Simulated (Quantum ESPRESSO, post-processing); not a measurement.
# Si (diamond type): gap and tunnelling decay against the lattice constant, part 2 of 2

Wanted: energy, gap and decay constants of Si (diamond type) over a range of lattice constants.

Quantum ESPRESSO 7.5; plane-wave DFT, PBE, GBRV ultrasoft pseudopotentials.

So far. Step 6 (SCF with pw.x, a = 5.306 Å): The run needed 7 iterations to bring the estimated error under 1e-09 Ry.

**16. SCF with pw.x, a = 5.716 Å**

a7.scf.in reads:

```
&control
  prefix = 'a7.scf'
  outdir = './out'
  pseudo_dir = './pseudo'
  calculation = 'scf'
  tprnfor = .true.
/
&system
  ibrav = 0
  nat = 4
  ntyp = 1
  ecutwfc = 40
  ecutrho = 200
  occupations = 'fixed'
  nbnd = 12
/
&electrons
  conv_thr = 1e-09
  mixing_beta = 0.6
  electron_maxstep = 120
/
ATOMIC_SPECIES
  Si  28.0850  si_pbe_v1.uspp.F.UPF
CELL_PARAMETERS angstrom
  4.04182236126231 0.00000000000000 0.00000000000000
  0.00000000000000 4.04182236126231 0.00000000000000
  0.00000000000000 0.00000000000000 5.71600000000000
ATOMIC_POSITIONS crystal
  Si  0.000000000000 0.000000000000 0.000000000000
  Si  0.500000000000 0.000000000000 0.250000000000
  Si  0.500000000000 0.500000000000 0.500000000000
  Si  0.000000000000 0.500000000000 0.750000000000
K_POINTS automatic
  6 6 6 0 0 0
```

Command:

```
> OMP_NUM_THREADS=1 mpirun -n 4 pw.x -nk 4 -in a7.scf.in > a7.scf.out
```

It took 5 s on 4 MPI ranks of Intel Xeon Platinum 8488C (Sapphire Rapids), shared host; peak memory 0.36 GiB; 19 s of CPU time.

Read from the output:

| Item | Value |
| --- | --- |
| free energy | -521.9047 eV |
| valence top, on the run's zero | 4.699 eV |
| conduction bottom, on the run's zero | 5.514 eV |
| gap by band count | 0.8146 eV |

**17. Complex band structure, a = 5.716 Å**

a7.cbs.in reads:

```
&inputcond
  outdir = './out'
  prefixl = 'a7.scf'
  band_file = 'a7.cbs'
  ikind = 0
  ewind = 4.0
  epsproj = 1e-05
  nz1 = 7
  energy0 = 3.5
  denergy = -0.1
/
3
  0.00000000 0.00000000 1.00000000
  0.50000000 0.00000000 1.00000000
  0.50000000 0.50000000 1.00000000
46
```

Command:

```
> OMP_NUM_THREADS=1 mpirun -n 4 pwcond.x -in a7.cbs.in > a7.cbs.out
```

Elapsed: 1.7 min, on 4 MPI ranks; peak memory 0.3 GiB.

This step gave:

* peak of the smallest κ at the zone centre: 0.103 Å⁻¹

**18. Ground state, a = 5.798 Å**

a8.scf.in, as its differences from the input of step 16:

```diff
@@ -1,3 +1,3 @@
 &control
-  prefix = 'a7.scf'
+  prefix = 'a8.scf'
   outdir = './out'
@@ -24,5 +24,5 @@
 CELL_PARAMETERS angstrom
-  4.04182236126231 0.00000000000000 0.00000000000000
-  0.00000000000000 4.04182236126231 0.00000000000000
-  0.00000000000000 0.00000000000000 5.71600000000000
+  4.09980511731960 0.00000000000000 0.00000000000000
+  0.00000000000000 4.09980511731960 0.00000000000000
+  0.00000000000000 0.00000000000000 5.79800000000000
 ATOMIC_POSITIONS crystal
```

Command:

```
> OMP_NUM_THREADS=1 mpirun -n 4 pw.x -nk 4 -in a8.scf.in > a8.scf.out
```

Run time: 5.2 s. Hardware: 4 MPI ranks; peak memory 0.37 GiB; 20 s of CPU time.

Read from the output:

```
free energy                          : -521.6574 eV
valence top, on the run's zero       : 4.320 eV
conduction bottom, on the run's zero : 5.187 eV
gap by band count                    : 0.8673 eV
```

**19. Complex band structure, a = 5.798 Å**

a8.cbs.in, as its differences from the input of step 17:

```diff
@@ -2,4 +2,4 @@
   outdir = './out'
-  prefixl = 'a7.scf'
-  band_file = 'a7.cbs'
+  prefixl = 'a8.scf'
+  band_file = 'a8.cbs'
   ikind = 0
```

Command:

```
> OMP_NUM_THREADS=1 mpirun -n 4 pwcond.x -in a8.cbs.in > a8.cbs.out
```

The job ended after 1.7 min (4 MPI ranks; peak memory 0.3 GiB).

Numbers from this step:

* peak of the smallest κ at the zone centre: 0.08 Å⁻¹
* energy of the peak at the zone centre: 0.6 eV

K across = (0, 0) in the cell's reciprocal vectors; values within 0.0025 1/Å of each other count once, columns are sorted by size at each energy, a dash where no further value was kept. Table of Im kz of the slowest decaying states by energy, zero at the highest filled level of the SCF mesh:

```csv
energy (eV),decay 1 (Å⁻¹),decay 2 (Å⁻¹),decay 3 (Å⁻¹)
-1.00,0.674,1.54,1.59
-0.80,0.638,1.52,1.57
-0.60,0.6,1.50,1.55
-0.40,0.559,1.48,1.54
-0.10,0.49,1.46,1.51
0.00,0.005,0.464,1.45
0.10,0.043,0.087,0.437
0.30,0.068,0.143,0.377
0.50,0.078,0.173,0.304
0.70,0.079,0.191,0.206
0.90,0.072,0.202,1.36
1.10,0.054,0.206,1.34
1.40,0.202,1.31,1.38
1.60,0.192,1.28,1.36
1.80,0.177,1.26,1.34
2.00,0.155,1.24,1.32
2.20,0.121,1.22,1.30
2.40,0.061,1.20,1.28
2.60,0.13,1.17,1.26
2.90,0.217,1.14,1.23
3.10,0.25,1.11,1.21
3.30,0.061,0.275,1.09
3.50,0.104,0.293,1.06
```

**20. The series side by side**

Energy, gap and decay by lattice constant:

```csv
a (Å),energy over the lowest (eV a cell),gap on the mesh (eV),slowest κ at mid-gap (1/Å),at k across,peak of κ at the zone centre (1/Å)
5.142,0.885,0.24,0.079,the zone centre,0.090
5.224,0.472,0.35,0.096,the zone centre,0.104
5.306,0.198,0.44,0.104,the zone centre,0.120
5.388,0.046,0.53,0.107,the zone centre,0.129
5.470,0.000,0.62,0.107,the zone centre,0.132
5.552,0.045,0.69,0.104,the zone centre,0.129
5.634,0.170,0.76,0.099,the zone centre,0.118
5.716,0.360,0.81,0.089,the zone centre,0.103
5.798,0.608,0.87,0.075,the zone centre,0.080
```

**21. The arithmetic**

Through 10 Å of barrier T ∝ exp(−2κd) is exp(−20 × 0.079) = 0.21 at a = 5.142 Å and exp(−20 × 0.075) = 0.22 at 5.798 Å, interfaces aside.

**22. What came out**

| Quantity | Value |
| --- | --- |
| lattice constant of least energy | 5.468 Å |
| at a = 5.142 Å: gap, slowest decay at mid-gap | 0.24 eV, 0.079 1/Å |
| at a = 5.224 Å: gap, slowest decay at mid-gap | 0.35 eV, 0.096 1/Å |
| at a = 5.306 Å: gap, slowest decay at mid-gap | 0.44 eV, 0.104 1/Å |
| at a = 5.388 Å: gap, slowest decay at mid-gap | 0.53 eV, 0.107 1/Å |
| at a = 5.470 Å: gap, slowest decay at mid-gap | 0.62 eV, 0.107 1/Å |
| at a = 5.552 Å: gap, slowest decay at mid-gap | 0.69 eV, 0.104 1/Å |
| at a = 5.634 Å: gap, slowest decay at mid-gap | 0.76 eV, 0.099 1/Å |
| at a = 5.716 Å: gap, slowest decay at mid-gap | 0.81 eV, 0.089 1/Å |
| at a = 5.798 Å: gap, slowest decay at mid-gap | 0.87 eV, 0.075 1/Å |

What this shows: At a = 5.470 Å, the point nearest the energy minimum, the gap is 0.62 eV and the slowest state decays with κ = 0.107 1/Å at mid-gap (PBE, GBRV ultrasoft). A third-order Birch-Murnaghan fit puts the least energy at a = 5.468 Å. As the lattice grows from 5.14 to 5.80 Å the gap rises (0.24 to 0.87 eV) and the slowest decay at mid-gap changes direction (0.079 to 0.075 1/Å). Of the three points across the current, the slowest decay belongs to the zone centre throughout. In a two-band model κ at mid-gap is 0.5123 √(m* E_g/4) with m* in electron masses; the values here ask for m* of 0.10 to 0.41, while κ/E_g runs from 0.087 to 0.329 1/(Å eV). κ at mid-gap is interpolated between grid points. Where the gap is indirect this mass is a fitting number, not a band mass. The strain is hydrostatic. Only three points across the current were solved, and the gap is that of the SCF mesh. A semilocal gap is too small, and so are decay constants deep inside it.

Comparison with the measured values:

| quantity | measured | PBE GBRV ultrasoft, Quantum ESPRESSO |
| --- | --- | --- |
| band gap (gap on the k-mesh) (eV) | 1.12 | 0.62 (-0.50 eV) |

Measured values from pmc:6179974 (2018).

Verdict: The band gap is off by -0.50 eV. Local and semilocal functionals usually give gaps below the measured ones. The computed gap is read on a k-mesh, which can miss the band edges. An optical gap can lie under the band gap by the exciton's binding. Zero-point and thermal motion shift the measured gap.

[Logs are printed without paths, hosts, clocks, repeated set-up lines and the standing remarks that a program may print on its own settings, such as how far it seeks lower states.]

[Hosts, paths, dates, database ids (printed as entryN), source tags and the programs' standing remarks are cut or masked in the printed files.]

[Maps of the electrostatic potential energy from the unnamed code leave out the sawtooth potential of an applied field or a dipole correction, so their vacuum need not be flat; planar profiles and work functions include it.]
